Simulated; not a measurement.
# EuAl2Ge2: parallel and opposed starts

Wanted: the moments of EuAl2Ge2 and the energy of each order that was tried.

Method: PBEsol with U = 6 eV on Eu f; plane-wave spin-polarised DFT, collinear, default PAW files, self-consistent single point.

**What experiment says.**

For EuAl2Ge2, trigonal CaAl2Si2-type (flux-grown single crystal, 2 K), “Anisotropic magnetism and electronic structure of trigonal EuAl2Ge2 single crystals” (2023, arxiv:2301.09613) gives, by isothermal magnetization: moment (saturation moment per Eu) 7 ± 0.5 μB [field-saturated moment from magnetization, not the zero-field ordered moment].

### 1. Set-up

Symmetry: P-3m1, No. 164, trigonal system. Conventional cell: a = 4.214 Å, b = 4.214 Å, c = 7.320 Å, α = 90.00°, β = 90.00°, γ = 120.00°. Eu has 6 Ge at 3.13 Å nearest. Nearest to Al lie 4 Ge at 2.53 to 2.71 Å. Nearest to Ge lie 4 Al at 2.53 to 2.71 Å and 3 Eu at 3.13 Å. Farther neighbours are not listed.

As a file:

```cif
data_structure
_symmetry_space_group_name_H-M 'P 1'
_symmetry_Int_Tables_number 1
_cell_length_a 4.2140
_cell_length_b 4.2140
_cell_length_c 7.3200
_cell_angle_alpha 90.000
_cell_angle_beta 90.000
_cell_angle_gamma 120.000
_cell_volume 112.57
loop_
_atom_site_label
_atom_site_type_symbol
_atom_site_fract_x
_atom_site_fract_y
_atom_site_fract_z
_atom_site_occupancy
Eu1 Eu 0.00000 0.00000 0.00000 1
Al2 Al 0.33333 0.66667 0.63830 1
Al3 Al 0.66667 0.33333 0.36170 1
Ge4 Ge 0.33333 0.66667 0.26840 1
Ge5 Ge 0.66667 0.33333 0.73160 1
```

### 2. Run 1 (ferro +)

A self-consistent run from these starting moments shows which magnetic state they lead to.

All moments start parallel, the simplest order.

input.yaml

```yaml
crystal:
  lattice:
    - [4.214, 0.0, 0.0]
    - [-2.107, 3.6494310515, 0.0]
    - [0.0, 0.0, 7.32]
  atoms:
    - { symbol: Eu, position: [0.0, 0.0, 0.0], spin: 7.0 }
    - { symbol: Al, position: [0.3333333333, 0.6666666667, 0.6383] }
    - { symbol: Al, position: [0.6666666667, 0.3333333333, 0.3617] }
    - { symbol: Ge, position: [0.3333333333, 0.6666666667, 0.2684] }
    - { symbol: Ge, position: [0.6666666667, 0.3333333333, 0.7316] }
magnetization:
  spin_polarized: true
kpoints:
  mp_grid: { grid: [10, 10, 6] }
hamiltonian:
  xc: pbesol
  hubbard:
    sites: [{ species: Eu, l: f, u_eff: 6.0 }]
    projectors: ortho-atomic
scf:
  occupations: { method: fermi_dirac, width: 0.15 }
  lower_state_search: "off"
checkpoint:
  write: ground.run
  compress: false
  write_wavefunctions: false
  write_every: 100000
output:
  write_density: true
  write_potential: true
  elf: true
  volumetric_format: npy
```

On the command line:

```
> dft run input.yaml --threads 4 --pin off --max-ram 8192MiB --backend cpu --events-out ev --progress --plain --runs-dir out
```

Numbers of over 12 decimals in the logs are rounded to 6 here.

What it wrote:

```text
band count auto-derived: 36, from the close of a first SCF at 35 (N_el = 51.0; filled up to band 26; 35 by the electrons, moments and atoms)
Engine: dft, aarch64-unknown-linux-gnu
Pseudopotentials: kind: paw
Pseudopotential: Eu, paw, valence charge 17, recommended cutoff 420 eV (normal), Eu.paw
Pseudopotential: Al, paw, valence charge 3, recommended cutoff 420 eV (normal), Al.paw
Pseudopotential: Ge, paw, valence charge 14, recommended cutoff 420 eV (normal), Ge.paw
Functional definition: PBEsol
  exchange = pbesol_x
  correlation = pbesol_c
Crystal: 5 atoms, lattice volume = 112.572 Å³
Basis set: ecut = 420 eV, 2203 PW (Γ)
Bands: 35, of which v1, the nominal top of the filled ones, is band 26 counted from 1 (25 counted from 0)
Symmetry: 12 space group operations
Space group: P-3m1 (ITA 164), of the structure as read, at distance tolerance 4.8e-5 Å
Magnetic group: BNS 164.85 (UNI 1315), of the structure as read, at distance tolerance 4.8e-5 Å
k-points: 72 of 600
Non-local potential: Eu, projectors of the file, l = 0: 3, l = 1: 2, l = 2: 2, l = 3: 3
Non-local potential: Al, projectors of the file, l = 0: 2, l = 1: 2, l = 2: 1
Non-local potential: Ge, projectors of the file, l = 0: 2, l = 1: 2, l = 2: 3, l = 3: 1
PAW form: soft (Blöchl's): semilocal exchange-correlation on the pseudo side does not see the compensation charge
PAW frozen core: Eu, regenerated for the run's functional, and the local potential with it (the file was generated under x = pbe(κ = 0.804, μ = 0.219515), c = pbe(β = 0.066725))
PAW frozen core: Al, regenerated for the run's functional, and the local potential with it (the file was generated under x = pbe(κ = 0.804, μ = 0.219515), c = pbe(β = 0.066725))
PAW frozen core: Ge, regenerated for the run's functional, and the local potential with it (the file was generated under x = pbe(κ = 0.804, μ = 0.219515), c = pbe(β = 0.066725))
PAW one-centre angular grid: Eu, 590 points (default); XC on 64 Gauss nodes
PAW one-centre angular grid: Al, 110 points (default); XC on 64 Gauss nodes
PAW one-centre angular grid: Ge, 590 points (default); XC on 64 Gauss nodes
Initial density: superposition of atomic densities (chi_scale 0.1, normalization cell)
Starting moments: Σ|m| = 7 μB on 1 of 5 sites
Initial wavefunctions: pseudopotential atomic-orbital guess
Functional: x = pbesol(κ = 0.804, μ = 0.123457), c = pbesol(β = 0.046)
SCF iter   1: F=—  HF=-18220.946286 eV  |F-HF|=—  |Δ(HF+E_count)|=         —  Δρ=1.94e-1 (↑1.94e-1 ↓1.47e-1)  dr2=4.25e0  dr2_m=2.96e1  M=7.141 μB ∫|m|=7.554 μB  β_m=1.00  ethr=3.10e-3  ⟨swp⟩=6.2  Hψ=21261  notcnv=0
preconditioner: auto → Kerker (q_TF=auto, 2.391 Å⁻¹)  [metal: Δε(μ)=0.014 eV  Ē_g=17.462 eV  σ=0.150 eV  W_gap=0.02  n_scr=22 (ndim 8)  ℏωp=24.5 eV  f_vac=0.000  D(μ)=0.73/eV (n_scr^D=2)]
spin=Collinear: Kerker preconditioning applied to the charge; magnetization (m = ρ↑ − ρ↓) channel mixes plain (no charge-response kernel on spin).
SCF iter   2: F=—  HF=-18213.587332 eV  |F-HF|=—  |Δ(HF+E_count)|=    7.36e0  Δρ=3.58e-2 (↑3.58e-2 ↓1.82e-2)  dr2=1.66e0  dr2_m=5.58e-1  M=7.041 μB ∫|m|=7.356 μB  β_m=1.00  ethr=3.10e-3  ⟨swp⟩=3.3  Hψ=13658  notcnv=0  defer=220
SCF iter   3: F=—  HF=-18216.106284 eV  |F-HF|=—  |Δ(HF+E_count)|=    2.52e0  Δρ=8.19e-3 (↑8.19e-3 ↓6.93e-3)  dr2=4.41e-1  dr2_m=4.33e-3  M=7.020 μB ∫|m|=7.262 μB  β_m=1.00  ethr=3.10e-3  ⟨swp⟩=3.7  Hψ=10611  notcnv=0  defer=198
SCF iter   4: F=—  HF=-18218.816572 eV  |F-HF|=—  |Δ(HF+E_count)|=    2.71e0  Δρ=5.74e-3 (↑5.74e-3 ↓2.92e-3)  dr2=3.15e-2  dr2_m=1.05e-2  M=7.016 μB ∫|m|=7.229 μB  β_m=0.30  ethr=8.64e-4  ⟨swp⟩=3.0  Hψ=11077  notcnv=0  defer=181
SCF iter   5: F=—  HF=-18221.030275 eV  |F-HF|=—  |Δ(HF+E_count)|=    2.21e0  Δρ=4.41e-3 (↑1.79e-3 ↓4.41e-3)  dr2=2.31e-2  dr2_m=7.31e-3  M=7.021 μB ∫|m|=7.227 μB  β_m=1.00  ethr=6.19e-5  ⟨swp⟩=2.5  Hψ=10969  notcnv=0  defer=175
SCF iter   6: F=—  HF=-18221.810554 eV  |F-HF|=—  |Δ(HF+E_count)|=   7.80e-1  Δρ=9.06e-3 (↑9.06e-3 ↓9.62e-4)  dr2=6.74e-2  dr2_m=2.43e-2  M=7.001 μB ∫|m|=7.192 μB  β_m=0.30  ethr=4.52e-5  ⟨swp⟩=2.6  Hψ=10648  notcnv=0  defer=174
SCF iter   7: F=—  HF=-18222.110140 eV  |F-HF|=—  |Δ(HF+E_count)|=   3.00e-1  Δρ=1.54e-3 (↑1.33e-3 ↓1.54e-3)  dr2=1.74e-3  dr2_m=1.64e-3  M=7.017 μB ∫|m|=7.213 μB  β_m=1.00  ethr=4.52e-5  ⟨swp⟩=2.3  Hψ=9114  notcnv=0  defer=173
SCF iter   8: F=—  HF=-18222.261929 eV  |F-HF|=—  |Δ(HF+E_count)|=   1.52e-1  Δρ=1.09e-3 (↑1.09e-3 ↓6.53e-4)  dr2=1.48e-3  dr2_m=2.40e-4  M=7.018 μB ∫|m|=7.213 μB  β_m=1.00  ethr=3.40e-6  ⟨swp⟩=2.0  Hψ=9097  notcnv=0  defer=172
SCF iter   9: F=—  HF=-18222.323784 eV  |F-HF|=—  |Δ(HF+E_count)|=   6.19e-2  Δρ=3.74e-4 (↑3.69e-4 ↓3.74e-4)  dr2=4.19e-4  dr2_m=2.86e-5  M=7.018 μB ∫|m|=7.212 μB  β_m=1.00  ethr=2.90e-6  ⟨swp⟩=2.1  Hψ=8599  notcnv=0  defer=169
SCF iter  10: F=—  HF=-18222.353611 eV  |F-HF|=—  |Δ(HF+E_count)|=   2.98e-2  Δρ=6.55e-4 (↑6.55e-4 ↓1.37e-4)  dr2=2.21e-4  dr2_m=1.59e-4  M=7.017 μB ∫|m|=7.209 μB  β_m=0.30  ethr=8.22e-7  ⟨swp⟩=2.0  Hψ=8657  notcnv=0  defer=168
[...]
Mixer restart at iter 11: flushing history
spin-set hold released at iteration 11 (settled: charge residual and site-moment steps within their bounds): the magnetisation degrees of freedom join the quasi-Newton model from the next iteration; the mixer history was flushed
SCF iter  12: F=—  HF=-18222.375413 eV  |F-HF|=—  |Δ(HF+E_count)|=   7.34e-3  Δρ=2.22e-4 (↑1.75e-4 ↓2.22e-4)  dr2=1.32e-5  dr2_m=3.99e-5  M=7.018 μB ∫|m|=7.210 μB  β_m=0.65  ethr=1.76e-8  ⟨swp⟩=3.0  Hψ=10924  notcnv=0  defer=168
SCF iter  13: F=—  HF=-18222.382958 eV  |F-HF|=—  |Δ(HF+E_count)|=   7.55e-3  Δρ=4.98e-4 (↑4.98e-4 ↓8.67e-5)  dr2=1.51e-4  dr2_m=8.76e-5  M=7.017 μB ∫|m|=7.208 μB  β_m=0.53  ethr=1.76e-8  ⟨swp⟩=3.0  Hψ=12418  notcnv=0  defer=168
SCF iter  14: F=—  HF=-18222.382885 eV  |F-HF|=—  |Δ(HF+E_count)|=   7.32e-5  Δρ=1.23e-4 (↑1.23e-4 ↓8.44e-5)  dr2=1.32e-6  dr2_m=1.10e-5  M=7.017 μB ∫|m|=7.209 μB  β_m=0.76  ethr=1.76e-8  ⟨swp⟩=2.5  Hψ=8934  notcnv=0  defer=168
SCF iter  15: F=—  HF=-18222.382892 eV  |F-HF|=—  |Δ(HF+E_count)|=   7.19e-6  Δρ=4.50e-5 (↑4.50e-5 ↓1.53e-5)  dr2=8.83e-7  dr2_m=9.12e-7  M=7.017 μB ∫|m|=7.209 μB  β_m=0.88  ethr=2.60e-9  ⟨swp⟩=2.0  Hψ=8537  notcnv=0  defer=168
SCF iter  16: F=-18222.382892 eV  HF=-18222.382892 eV  |F-HF|=5.33e-8  |Δ(HF+E_count)|=   4.96e-8  Δρ=2.34e-6 (↑2.34e-6 ↓2.22e-6)  dr2=3.36e-8  dr2_m=5.99e-10  M=7.018 μB ∫|m|=7.209 μB  ethr=1.96e-10  ⟨swp⟩=8.4  Hψ=23362  notcnv=0
SCF 1, on 35 bands, converged in 16 iterations: F = -18222.382892 eV; the run's SCF on all bands comes behind
  greatest PAW one-centre occupation: 1.000 electrons in one spin orbital (limit 2), on the Eu atom at site 0 (counted from 0), in its partial waves of l = 0
The result of the SCF on 35 bands, without forces or a stress, told ahead of the SCF on all bands, whose result is the run's:
SCF converged after 16 iterations
Magnetization: 7.0175 μB (29.0088 up, 21.9912 down)
Absolute magnetization: 7.2084 μB (∫|ρ↑−ρ↓|, with the PAW one-centre terms)
Spin contamination: 0.0633 ħ² per cell (⟨S²⟩ above its minimum at these occupations)
Per-site moments (μB) at R_I (Å): [(6.898415, 1.289962), (-0.00869709, 1.042385), (-0.00869709, 1.042385), (-0.021019, 1.042385), (-0.021019, 1.042385)]
Free energy (F): -18222.382892 eV
Harris-Foulkes:  -18222.382892 eV  (|F-HF|=5.33e-8)
Internal energy: -18222.321201 eV  (E = F + TS)
E sigma→0 (E₀):  -18222.352046 eV
Entropy (-TS):   -0.061691 eV (-12.338 meV/atom)
Fermi energy:    8.878948 eV
--- Per-component energies (eV) ---
  E_band       = -293.738223
  E_kinetic    = 620.122011
  E_local      = -7448.735503  (includes V_loc(G=0)·N_el)
  E_nonlocal   = 1342.906742
  E_hartree    = 3232.211232
  E_xc         = -404.376962
  E_vxc        = -389.895793  (∫ρ·V_xc dr)
  E_hubbard    = 0.212024  (on-site DFT+U / exact-exchange correction)
  E_vhub       = -20.418632  (the Hubbard potential's part of the band-sum identity)
  E_paw        = -11158.127838  (= ΣΔE_a)
  E_vpaw       = -862.146020  (= ΣTr[D̂ρ^β])
  E_aug_tail   = 0.000603  (compensation charges beyond the density's cutoff)
  E_ewald      = -4408.994492
  E_core_change = 2.460982  (= ΣΔE_core)
  E_smearing   = -0.061691  (= −TS)
  E_closure    = 0.000000  (closes the sum)
  Σ components = -18222.382892   (vs F -18222.382892, Δ=0.00e0)
--- Band table (eV; the first three rows and the last of 144) ---
  k-point 0 ↑: bands = [... 22 lower, 7.0999, 7.1813, 7.4851, 7.4851, 8.9178, 9.2914, 9.2914, 9.8175, ... 5 higher]
  k-point 1 ↑: bands = [... 22 lower, 7.1013, 7.1813, 7.5803, 7.5803, 8.4291, 9.0617, 9.0617, 9.1694, ... 5 higher]
  k-point 2 ↑: bands = [... 22 lower, 7.1042, 7.1813, 7.4898, 7.8276, 7.8276, 8.6185, 8.6185, 9.1053, ... 5 higher]
  k-point 71 ↓: bands = [... 22 lower, 10.3610, 10.3929, 12.3602, 13.1006, 13.2239, 13.7632, 14.3930, 14.5596, ... 5 higher]
Bands: 36, of which v1, the nominal top of the filled ones, is band 26 counted from 1 (25 counted from 0)
Initial density: handed on by an earlier stage of this run
Starting moments: Σ|m| = 7 μB on 1 of 5 sites; this step starts from the density that it was given
iter 1 solved again at ethr=2.29e-7 eV; its pass at ethr=3.10e-3 eV (dr2=1.17e-4 eV) is discarded
SCF iter   1: F=—  HF=-18222.382892 eV  |F-HF|=—  |Δ(HF+E_count)|=         —  Δρ=2.87e-6 (↑2.87e-6 ↓2.31e-6)  dr2=4.14e-8  dr2_m=5.95e-10  M=7.018 μB ∫|m|=7.209 μB  β_m=0.30  ethr=2.29e-7  ⟨swp⟩=3.6  Hψ=38066  notcnv=0
eigensolver tolerance schedule: the retry pair's looser diagonalisation over-reported the residual by 2815.35 of it (diagonalisation noise at 0.26 of the residual, at the tolerance the schedule requests for it); recorded, not acted on — ethr = c·dr2/N_el stays at c = 1.0e-1
preconditioner: auto → Kerker (q_TF=auto, 2.391 Å⁻¹)  [metal: Δε(μ)=0.003 eV  Ē_g=17.873 eV  σ=0.150 eV  W_gap=0.00  n_scr=22 (ndim 8)  ℏωp=24.5 eV  f_vac=0.004  D(μ)=0.78/eV (n_scr^D=2)]
spin=Collinear: Kerker preconditioning applied to the charge; magnetization (m = ρ↑ − ρ↓) channel mixes plain (no charge-response kernel on spin).
SCF iter   2: F=—  HF=-18222.382892 eV  |F-HF|=—  |Δ(HF+E_count)|=   4.86e-7  Δρ=1.48e-6 (↑1.48e-6 ↓1.20e-6)  dr2=1.93e-8  dr2_m=4.61e-10  M=7.018 μB ∫|m|=7.209 μB  β_m=0.37  ethr=8.12e-11  ⟨swp⟩=8.4  Hψ=22801  notcnv=0
SCF iter   3: F=-18222.382892 eV  HF=-18222.382892 eV  |F-HF|=6.38e-9  |Δ(HF+E_count)|=  5.97e-10  Δρ=9.57e-7 (↑9.57e-7 ↓7.91e-7)  dr2=1.19e-8  dr2_m=1.31e-10  M=7.018 μB ∫|m|=7.209 μB  ethr=3.78e-11  ⟨swp⟩=1.1  Hψ=13133  notcnv=0
SCF 2 converged in 3 iterations: F = -18222.382892 eV  dr2 = 1.19e-8
SCF converged after 19 iterations (16 of them on 35 bands)
Magnetization: 7.0175 μB (29.0088 up, 21.9912 down)
Absolute magnetization: 7.2084 μB (∫|ρ↑−ρ↓|, with the PAW one-centre terms)
Spin contamination: 0.0633 ħ² per cell (⟨S²⟩ above its minimum at these occupations)
Per-site moments (μB) at R_I (Å): [(6.898418, 1.289962), (-0.00869698, 1.042385), (-0.00869698, 1.042385), (-0.021020, 1.042385), (-0.021020, 1.042385)]
Free energy (F): -18222.382892 eV
Harris-Foulkes:  -18222.382892 eV  (|F-HF|=6.38e-9)
Internal energy: -18222.321201 eV  (E = F + TS)
E sigma→0 (E₀):  -18222.352047 eV
Entropy (-TS):   -0.061691 eV (-12.338 meV/atom)
Fermi energy:    8.878935 eV
--- Per-component energies (eV) ---
  E_band       = -293.744934
  E_kinetic    = 620.121334
  E_local      = -7448.742370  (includes V_loc(G=0)·N_el)
  E_nonlocal   = 1342.906095
  E_hartree    = 3232.217016
  E_xc         = -404.376820
  E_vxc        = -389.895582  (∫ρ·V_xc dr)
  E_hubbard    = 0.212019  (on-site DFT+U / exact-exchange correction)
  E_vhub       = -20.418680  (the Hubbard potential's part of the band-sum identity)
  E_paw        = -11158.125568  (= ΣΔE_a)
  E_vpaw       = -862.148366  (= ΣTr[D̂ρ^β])
  E_aug_tail   = 0.000603  (compensation charges beyond the density's cutoff)
  E_ewald      = -4408.994492
  E_core_change = 2.460982  (= ΣΔE_core)
  E_smearing   = -0.061691  (= −TS)
  E_closure    = 0.000000  (closes the sum)
  Σ components = -18222.382892   (vs F -18222.382892, Δ=0.00e0)
--- Band table (eV; the first three rows and the last of 144) ---
  k-point 0 ↑: bands = [... 22 lower, 7.0998, 7.1813, 7.4851, 7.4851, 8.9178, 9.2914, 9.2914, 9.8175, ... 6 higher]
  k-point 1 ↑: bands = [... 22 lower, 7.1013, 7.1812, 7.5803, 7.5803, 8.4291, 9.0617, 9.0617, 9.1694, ... 6 higher]
  k-point 2 ↑: bands = [... 22 lower, 7.1041, 7.1812, 7.4898, 7.8275, 7.8275, 8.6185, 8.6185, 9.1053, ... 6 higher]
  k-point 71 ↓: bands = [... 22 lower, 10.3610, 10.3929, 12.3602, 13.1006, 13.2239, 13.7632, 14.3930, 14.5595, ... 6 higher]
Occupation matrices written to <dir>
```

Run time: 27 s. Hardware: 4 threads of Arm Neoverse V1, shared host; peak memory 0.82 GiB.

Reading the cycles: dr2 is the Hartree energy of the density residual (eV), the measure of convergence; HF is the Harris–Foulkes estimate of the energy, which meets the free energy F at convergence.

Site moment by atom:

| atom | site moment (μB) |
| --- | --- |
| Eu1 | 6.90 |
| Al2 | -0.01 |
| Al3 | -0.01 |
| Ge4 | -0.02 |
| Ge5 | -0.02 |

The run ends ferromagnetic, with moments up to 6.90 μB.

Spin density in the ac plane at fractional y = 0.333, with atoms of Al and Ge within 0.2 Å of it.

Ten even steps from '0' (-0.94 × 1e-2 e/Å³) to '9' (3.89 × 1e-2 e/Å³), each cell a mean:
```
57886432222234
45664332212233
34443321101122
33333211000012
22222210000011
22222110122111
12221111122111
11211111111111
11111111111111
11111111111111
11111111111111
11111111111111
11111111111111
11111111111111
11111111111111
11111111111111
11211111111111
12222111111111
22222222222222
22332222222222
33433322222223
45554332222233
57875433222334
68986433222334
```
Columns run along a (4.2 Å), rows up along c (7.3 Å). Atoms in or near the plane, at fractional coordinates: Al at (0.67, 0.36), Ge at (0.67, 0.73).

Valence density in the ac plane at fractional y = 0.333, with atoms of Al and Ge within 0.2 Å of it. It is the smooth field of the valence electrons, not physical close to the nuclei.

Ten steps, logarithmic in the rise over the least value, from '0' (0 e/Å³) to '9' (37 e/Å³), each cell a mean:
```
00000000000000
00000000000000
00000000111000
00000001222110
00000012465310
00000113798421
00000114798521
00000112576311
00000011232110
00000001111100
00000000111000
00000000000000
00000000000000
00000000000000
00000000000000
00000000000000
00000000000000
00000000000000
00000000000000
00000000000000
00000000000000
00000000000000
00000000000000
00100000000000
```
Columns run along a (4.2 Å), rows up along c (7.3 Å). Atoms in or near the plane, at fractional coordinates: Al at (0.67, 0.36), Ge at (0.67, 0.73).

ELF in the ac plane at fractional y = 0.333, with atoms of Al and Ge within 0.2 Å of it. It is the smooth field of the valence electrons, not physical close to the nuclei.

Values, 24 rows by 14 columns, each cell a mean:
```
0.11 0.18 0.23 0.19 0.12 0.08 0.11 0.28 0.44 0.51 0.47 0.33 0.16 0.08
0.09 0.11 0.13 0.11 0.08 0.11 0.24 0.50 0.63 0.68 0.65 0.55 0.32 0.14
0.13 0.08 0.07 0.07 0.10 0.25 0.48 0.63 0.62 0.60 0.61 0.63 0.54 0.32
0.28 0.14 0.09 0.12 0.23 0.46 0.59 0.53 0.47 0.43 0.45 0.51 0.58 0.52
0.49 0.31 0.22 0.27 0.44 0.60 0.55 0.41 0.26 0.15 0.21 0.37 0.51 0.60
0.60 0.46 0.36 0.42 0.57 0.63 0.51 0.30 0.09 0.02 0.05 0.23 0.45 0.60
0.65 0.54 0.43 0.49 0.63 0.64 0.49 0.27 0.06 0.02 0.03 0.20 0.43 0.60
0.64 0.53 0.43 0.49 0.62 0.65 0.52 0.34 0.18 0.09 0.13 0.29 0.46 0.62
0.58 0.47 0.37 0.42 0.55 0.62 0.57 0.43 0.35 0.30 0.33 0.40 0.52 0.62
0.45 0.36 0.29 0.32 0.42 0.52 0.56 0.55 0.51 0.49 0.50 0.54 0.56 0.53
0.34 0.28 0.24 0.26 0.32 0.41 0.50 0.60 0.66 0.69 0.67 0.62 0.53 0.44
0.28 0.25 0.23 0.24 0.27 0.35 0.45 0.60 0.70 0.75 0.72 0.63 0.49 0.37
0.31 0.28 0.26 0.27 0.30 0.37 0.44 0.51 0.53 0.52 0.53 0.52 0.47 0.39
0.42 0.37 0.34 0.36 0.40 0.47 0.48 0.29 0.11 0.05 0.08 0.22 0.44 0.49
0.54 0.46 0.42 0.44 0.51 0.59 0.56 0.21 0.08 0.19 0.10 0.11 0.49 0.61
0.63 0.54 0.48 0.51 0.60 0.69 0.68 0.31 0.08 0.19 0.09 0.18 0.62 0.71
0.65 0.56 0.50 0.53 0.62 0.71 0.73 0.50 0.17 0.06 0.10 0.38 0.71 0.73
0.64 0.57 0.52 0.54 0.61 0.68 0.70 0.61 0.40 0.24 0.32 0.56 0.69 0.69
0.57 0.53 0.51 0.52 0.55 0.59 0.59 0.55 0.46 0.40 0.43 0.52 0.58 0.59
0.41 0.39 0.38 0.38 0.40 0.42 0.42 0.40 0.36 0.34 0.35 0.38 0.41 0.42
0.19 0.19 0.19 0.19 0.19 0.21 0.22 0.22 0.21 0.20 0.21 0.21 0.22 0.21
0.10 0.12 0.13 0.12 0.10 0.09 0.10 0.12 0.13 0.13 0.13 0.12 0.10 0.09
0.10 0.16 0.20 0.17 0.11 0.07 0.06 0.09 0.11 0.13 0.12 0.09 0.07 0.06
0.12 0.21 0.26 0.22 0.14 0.07 0.06 0.12 0.19 0.24 0.21 0.14 0.08 0.07
```
Columns run along a (4.2 Å), rows up along c (7.3 Å). Atoms in or near the plane, at fractional coordinates: Al at (0.67, 0.36), Ge at (0.67, 0.73).

(Part 1 of 2 ends here.)

[Logs and program files are shortened in this print: banners, set-up blocks, solver, clock and traceback lines can be left out without a mark of their own.]

[Logs are printed without paths, hosts, clocks, repeated set-up lines and the standing remarks that a program may print on its own settings, such as how far it seeks lower states.]

[Hosts, paths, dates, database ids (printed as entryN), source tags and the programs' standing remarks are cut or masked in the printed files.]

[Where a cell is said to come from a database of computed structures, the database is the Materials Project.]
